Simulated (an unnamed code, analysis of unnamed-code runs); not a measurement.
**Where SiV (split vacancy) puts its levels in the gap of C (Fd-3m)**

Wanted: the transition levels of a complex in C (Fd-3m), from a cell of 64 host atoms with 2 C taken out and 1 Si put in.

Calculated with the unnamed code; place-levels on PBE runs: charge-transition levels and formation energies with image-charge correction and potential alignment at the atomic sites.

The experiments to compare with:

For C, diamond (bulk crystal), “Fermi level pinning by defects can explain the large reported carbon 1s binding energy variations in diamond” (2019, arxiv:1902.02958) quotes earlier work: band gap (band gap, experimental literature value) 5.5 eV [literature value quoted in passing in the introduction; temperature not stated].

### 1. The structure

The cell holds 63 atoms: 62 C and 1 Si. Its edges and angles: a = 7.143 Å, b = 7.143 Å, c = 7.143 Å, α = 90.0°, β = 90.0°, γ = 90.0°. It derives from C (space group Fd-3m). Nearest the centre at fractional (0.438, 0.438, 0.562): Si63 at 0.00 Å, C22 at 1.95 Å, C37 at 1.95 Å, C59 at 1.95 Å, C12 at 1.95 Å, C41 at 1.95 Å, C26 at 1.95 Å, C7 at 2.64 Å.

The host's dielectric constants go in as inputs: 5.85 for the electrons alone, 5.85 with the ions, from a response run on this crystal (DFPT, PBE) at that run's own cell.

The cell's shortest repeat is 7.1 Å.

### 2. Charge states

Levels follow from differences of total energies between charge states, each relaxed by itself.

Random displacements of about 0.05 Å break the site symmetry at the start, so that the relaxation can reach a distorted minimum if there is one. Forces are taken at the zone centre alone. The cell holds 1 electron more than the neutral one, with a uniform background that keeps it neutral on the whole. The electron count is odd, so at least one spin is unpaired; this run locks the moment at 1 μB.

The sampling was tested on the host first: at the k-points planned (1x1x1 Gamma-centred) its energy lies 0.091 eV an atom from the dense-mesh value, so the final energies take a denser sampling.

One of the inputs; charge, spin and start change from state to state.

Contents of qm1_M1.relax_smeared/input.yaml:

```yaml
crystal:
  lattice:
    - [7.14312472, 0.0, 0.0]
    - [0.0, 7.14312472, 0.0]
    - [0.0, 0.0, 7.14312472]
  atoms:
    - { symbol: C, position: [0.0, 0.0, 0.0] }
    - { symbol: C, position: [0.0, 0.25, 0.25] }
[... 3 atom lines left out ...]
    - { symbol: C, position: [0.125, 0.375, 0.375] }
    - { symbol: C, position: [0.375, 0.125, 0.375] }
[... 4 atom lines left out ...]
    - { symbol: C, position: [0.25, 0.25, 0.5] }
[... 5 atom lines left out ...]
    - { symbol: C, position: [0.25, 0.5, 0.25] }
[... 3 atom lines left out ...]
    - { symbol: C, position: [0.375, 0.625, 0.375] }
[... 3 atom lines left out ...]
    - { symbol: C, position: [0.25, 0.5, 0.75] }
    - { symbol: C, position: [0.25, 0.75, 0.5] }
    - { symbol: C, position: [0.125, 0.625, 0.625] }
[... 1 atom line left out ...]
    - { symbol: C, position: [0.375, 0.625, 0.875] }
[... 2 atom lines left out ...]
    - { symbol: C, position: [0.5, 0.25, 0.25] }
[... 3 atom lines left out ...]
    - { symbol: C, position: [0.625, 0.375, 0.375] }
[... 3 atom lines left out ...]
    - { symbol: C, position: [0.5, 0.25, 0.75] }
[... 1 atom line left out ...]
    - { symbol: C, position: [0.75, 0.25, 0.5] }
    - { symbol: C, position: [0.625, 0.125, 0.625] }
    - { symbol: C, position: [0.625, 0.375, 0.875] }
[... 3 atom lines left out ...]
    - { symbol: C, position: [0.5, 0.75, 0.25] }
[... 6 atom lines left out ...]
    - { symbol: C, position: [0.5, 0.75, 0.75] }
    - { symbol: C, position: [0.75, 0.5, 0.75] }
[... 1 atom line left out ...]
    - { symbol: C, position: [0.625, 0.625, 0.625] }
[... 3 atom lines left out ...]
    - { symbol: Si, position: [0.4375, 0.4375, 0.5625] }
  host:
    repeats: [2, 2, 2]
    atoms:
      - { symbol: C, position: [0.0, 0.0, 0.0] }
      - { symbol: C, position: [0.0, 0.5, 0.5] }
      # ... 6 more atoms of the perfect host
total_charge: -1
basis:
  ecutwfc: 420
  xc_grid: 2
hamiltonian:
  xc: pbe
kpoints:
  mp_grid: { grid: [1, 1, 1] }
magnetization:
  spin_polarized: true
  initial_magnetization: 1
  spin_locking: { lock_magnetization: hard }
scf:
  occupations: { method: fermi_dirac, width: 0.01 }
  max_iter: 100
output:
  forces: true
  charged_corrections:
    epsilon: 5.85
    static_epsilon: 5.85
    defect_position: [0.4375, 0.4375, 0.5625]
relax:
  f_tol: 0.01
  max_steps: 80
  random_displacement: { amplitude: 0.05, seed: 5154 }
checkpoint:
  write: "../qm1_M1.relax_smeared.run"
  compress: false
  write_wavefunctions: true
  write_every: 100000
```

Run with:

```bash
dft run input.yaml --threads 4 --pin off --max-ram 8478MiB --backend cpu --events-out ev --progress --plain --runs-dir out
```

Defect states can disperse in a cell of this size, so the energy is taken again at a 2×2×2 shifted mesh, on the relaxed structure.

The run of this state that the levels use, under PBE:

Contents of qm1_M1.point/input.yaml:

```yaml
crystal:
  checkpoint: "../qm1_M1.relax_smeared.run"
  host: checkpoint
total_charge: -1
basis:
  ecutwfc: 420
  xc_grid: 2
hamiltonian:
  xc: pbe
kpoints:
  mp_grid: { grid: [2, 2, 2], shift: [0.5, 0.5, 0.5] }
magnetization:
  spin_polarized: true
  initial_magnetization: 1
  spin_locking: { lock_magnetization: hard }
scf:
  occupations: { method: fermi_dirac, width: 0.01 }
  max_iter: 100
output:
  forces: true
  eigenvalues: true
  charged_corrections:
    epsilon: 5.85
    static_epsilon: 5.85
    defect_position: [0.4375, 0.4375, 0.5625]
  eigenstates: { localisation: true }
  populations: true
  efg: {}
  band_densities: [{ bands: [v1, v1] }, { bands: [c1, c1] }]
  write_density: true
  write_potential: true
  volumetric_format: npy
checkpoint:
  read: "../qm1_M1.relax_smeared.run"
  write: "../qm1_M1.point.run"
  compress: false
  write_wavefunctions: false
  write_every: 100000
```

Relaxations under PBE at the zone centre alone; times on 4 threads of Arm Neoverse V2, shared host:

```tsv
charge	moment (μB)	occupations	outcome	steps	largest displacement against the far atoms (Å)	time
−1	1	fermi-dirac	converged	10	0.11	64 s
0	2	fermi-dirac	converged	5	0.11	35 s
```

Single points under PBE at a 2×2×2 shifted mesh; times on 4 threads of Arm Neoverse V2, shared host:

```tsv
charge	moment (μB)	occupations	outcome	time
−1	1	fermi-dirac	converged	71 s
0	2	fermi-dirac	converged	33 s
```

Distances (Å) from the ideal centre to the nearest atoms after relaxation with PBE:

```tsv
charge	moment (μB)	1.	2.	3.	4.	5.	6.
−1	1	Si 0.01	C 1.96	C 1.97	C 1.97	C 1.98	C 2.00
0	2	Si 0.01	C 1.98	C 1.99	C 1.99	C 2.00	C 2.00
```

### 3. Levels against the band edges, PBE

A charged cell interacts with its images and the background, and its potential has another zero than the host's. place-levels removes the first by a point-charge model, screened by the static dielectric constant since the ions have relaxed around the charge, and the second by comparing potentials at atoms far from the defect.

The host is a run of the defect-free crystal in the same cutoffs, grids and k-points, so that basis and sampling errors cancel in part in the differences. The host is run in a cell of 8 atoms on a matching mesh. Its band edges are searched through the zone by a band path, so the gap is smaller than, or equal to, that on the mesh. Chemical potentials are energies per atom of C (diamond) and Si (diamond), run with the same functional and cutoff. Carbon is taken as diamond, which semilocal functionals can put about 0.1 eV an atom over graphite.

Contents of levels.point.yaml:

```yaml
host:
  run: host.point.run
states: [qm1_M1.point.run, q0_M2.point.run]
geometry_from:
  qm1_M1.point.run: qm1_M1.relax_smeared.run
  q0_M2.point.run: q0_M2.relax_smeared.run
chemical_potentials:
  C:
    energy: -250.807873
    dataset: <sha256 of the dataset>
  Si:
    energy: -635.809351
    dataset: "<sha256 of the dataset>"
epsilon: 5.85
static_epsilon: 5.85
vertical:
  - { from: qm1_M1.point.run, to: qm1_M1.point_neutral.run }
```

Run with:

```bash
dft place-levels levels.point.yaml -- --threads 4 --pin off --max-ram 8478MiB
```

Numbers of over 12 decimals in the logs are rounded to 6 here.

The program printed:

```text
[... repeated set-up lines and file paths are left out, and long positions are rounded to six places ...]
(0/-1) 0.792 eV above the valence edge, 3.335 eV under the conduction edge
formation energy of charge 0: +5.822 eV with the Fermi level at the valence edge
formation energy of charge -1: +6.615 eV with the Fermi level at the valence edge
vertical -1 to 0: no energy, since no alignment is typed
  the change from vertical[0].from (qm1_M1.point.run) to vertical[0].to (qm1_M1.point_neutral.run): by its potential at epsilon 5.85 it stands at 0.437 0.438 0.563, with an rms radius of about 2.7 Å (1.6 1.5 1.5 Å across the planes of the cell's vectors); [...]
  edges by pbe, gap 4.127 eV; the host is sampled to repeats of 20.20 Å
  the defect's cells are sampled to repeats of 20.20 Å, like sampling
  charge 0: +0.000 eV for its dipole among its images, +0.000 omitted
  charge -1: -16166.0539 eV with its correction of +0.457 eV, at epsilon 5.85, aligned at sites: +0.0321 eV, mean over 32 atomic sites at or beyond 3.57 Å from the defect at [0.4375, 0.4375, 0.5625], with +0.006736 for the charge's moments and without [...]
  of states[1] (q0_M2.point.run): its moments are held at its close (magnetization.spin_locking), by a field of 0.098 eV a Bohr magneton, and its energy and levels are of the state that this holds: a run that lets them go can end lower
  of states[0] (qm1_M1.point.run): it parts from the run at its places by a charge that spreads by about 1.6 Å along one vector (1.2 Å or more is wide), by its potential at epsilon 5.85, taken for that of held ions (one typed too small widens it), where the [...]
  of vertical[0].from (qm1_M1.point.run): it parts from the run at its places by a charge that spreads by about 1.6 Å along one vector (1.2 Å or more is wide), by its potential at epsilon 5.85, taken for that of held ions (one typed too small widens it), [...]
  of vertical[0].to (qm1_M1.point_neutral.run): its moments are held at its close (magnetization.spin_locking), by a field of 0.132 eV a Bohr magneton, and its energy and levels are of the state that this holds: a run that lets them go can end lower
```

Wall time 0.38 s (4 threads of Arm Neoverse V2, shared host).

Levels between the charges placed, in eV above the valence top:

```tsv
	gap (eV)	(0/−1)
PBE	4.13	0.79
```

Corrections by state:

```tsv
charge	moment (μB)	image terms and alignment (eV)	band filling (eV)	ε used	over the lowest of its charge, as the program ranks them, band filling apart (eV)
0	2.0	0.000	-	-	0.000
−1	1.0	0.457	-	5.85	0.000
```

The charged structures listed were also run neutral, and place-levels reads from each pair, by the potential or the spins, how wide the charge is by which they differ; that can be the carrier of either run.

```tsv
charge	rms radius (Å)	spread where it is widest against the cell (Å)	wide from (Å)	reading
−1	2.7	1.61	1.24	wide
```

The neutral runs of these pairs need not share the spin of the lowest neutral state, and very wide values only mean spread over the cell.

From the program's caveats on the states, each cut to its opening words:

- charge 0 (2 μB): its moments are held at its close (magnetization.spin_locking), by a field of 0.098 eV a Bohr magneton, and its energy and levels are of the state that this [...]
- charge −1 (1 μB): it parts from the run at its places by a charge that spreads by about 1.6 Å along one vector (1.2 Å or more is wide), by its potential at epsilon 5.85, taken [...]

Chemical potentials of the elements' reference phases, run alike. Formation energy by charge state (elemental references; gap 4.13 eV):

```tsv
charge	at valence top (eV)	at conduction bottom (eV)	correction included (eV)
0	5.82	5.82	0.00
−1	6.61	2.49	0.46
```

Fermi level (eV), lowest formation energy (eV) and a bar from the least value:
```
     0.00       5.82 ##############################
     0.37       5.82 ##############################
     0.75       5.82 ##############################
     1.12       5.49 ###########################
     1.50       5.12 ########################
     1.87       4.74 ####################
     2.25       4.36 #################
     2.63       3.99 #############
     3.00       3.61 ##########
     3.38       3.24 #######
     3.75       2.86 ###
     4.13       2.49
```

### 4. Effect of the sampling

The relaxations' own energies give the levels at their sampling, for comparison.

Contents of levels.relax_mesh.yaml:

```yaml
host:
  run: host.relax.run
states: [qm1_M1.relax_smeared.run, q0_M2.relax_smeared.run]
chemical_potentials:
  C:
    energy: -250.807873
    dataset: <sha256 of the dataset>
  Si:
    energy: -635.809351
    dataset: "<sha256 of the dataset>"
```

Run with:

```bash
dft place-levels levels.relax_mesh.yaml -- --threads 4 --pin off --max-ram 8478MiB
```

The program printed:

```text
(0/-1) 1.656 eV above the valence edge, 2.452 eV under the conduction edge
formation energy of charge 0: +4.397 eV with the Fermi level at the valence edge
formation energy of charge -1: +6.053 eV with the Fermi level at the valence edge
  edges by pbe, gap 4.108 eV; the host is sampled to repeats of 7.14 Å
[... the lines on each state left out ...]
```

Elapsed: 0.11 s, on 4 threads.

Levels between neighbouring charges, in eV above the valence top:

```tsv
	gap (eV)	(0/−1)
the zone centre alone	4.11	1.66
a 2×2×2 shifted mesh	4.13	0.79
```

Going from the zone centre alone to a 2×2×2 shifted mesh moves the levels that carry no band-filling term by up to 0.86 eV and formation energies against the elements by up to 1.43 eV.

### 5. What came out

```yaml
gap_of_the_host: 4.13 eV (PBE)
level_0_minus_1: 0.79 eV above the valence top
lowest_of_the_charges_placed_just_above_the_valence_top_0p02_ev: 0
lowest_of_the_charges_placed_just_below_the_conduction_bottom_0p02_ev: −1
lowest_formation_energy_at_mid_gap_of_the_charges_run_elemental_references: 4.55 eV
```

In words: Of the charges placed (−1 and 0), the lowest changes at 0.79 eV (0/−1) above the valence top, in a gap of 4.13 eV. Charges above 0 and below −1 were not placed, so these runs say nothing of levels that involve them. States placed: 0 at 2 μB; −1 at 1 μB. Other spin states or structures, where not listed, weren't placed. Si is taken at its element; compounds, which aren't counted here, bound the chemical potentials and would shift these formation energies. Going from the zone centre alone to a 2×2×2 shifted mesh moves the levels that carry no band-filling term by up to 0.86 eV and formation energies against the elements by up to 1.43 eV. Limits: the images are only 7.1 Å apart; PBE makes the gap too small and tends to spread out bound carriers; force components of up to 0.36 eV/Å remain in a run at the final settings.

Calculation against experiment:

```
                             quantity  measured              PBE
band gap (least gap of the host) (eV)       5.5  4.13 (-1.37 eV)
```

Measured values from arxiv:1902.02958 (2019).

**Verdict.** The band gap is off by -1.37 eV: a clear miss. Local and semilocal functionals usually give gaps below the measured ones. Zero-point and thermal motion shift the measured gap.

[Logs are printed without paths, hosts, clocks, repeated set-up lines and the standing remarks that a program may print on its own settings, such as how far it seeks lower states.]

[Hosts, paths, dates, database ids (printed as entryN), source tags and the programs' standing remarks are cut or masked in the printed files.]

[Where a table of states has a column of steps, it counts the stored structures, which are thinned; the runs took as many ionic steps or more.]

[A defect's name tells the site on which it was built; relaxed atoms can leave that site.]

[For some hosts the program warned that the k-mesh of the response run may be too coarse for force constants and the static dielectric constant; such warnings are not shown here.]
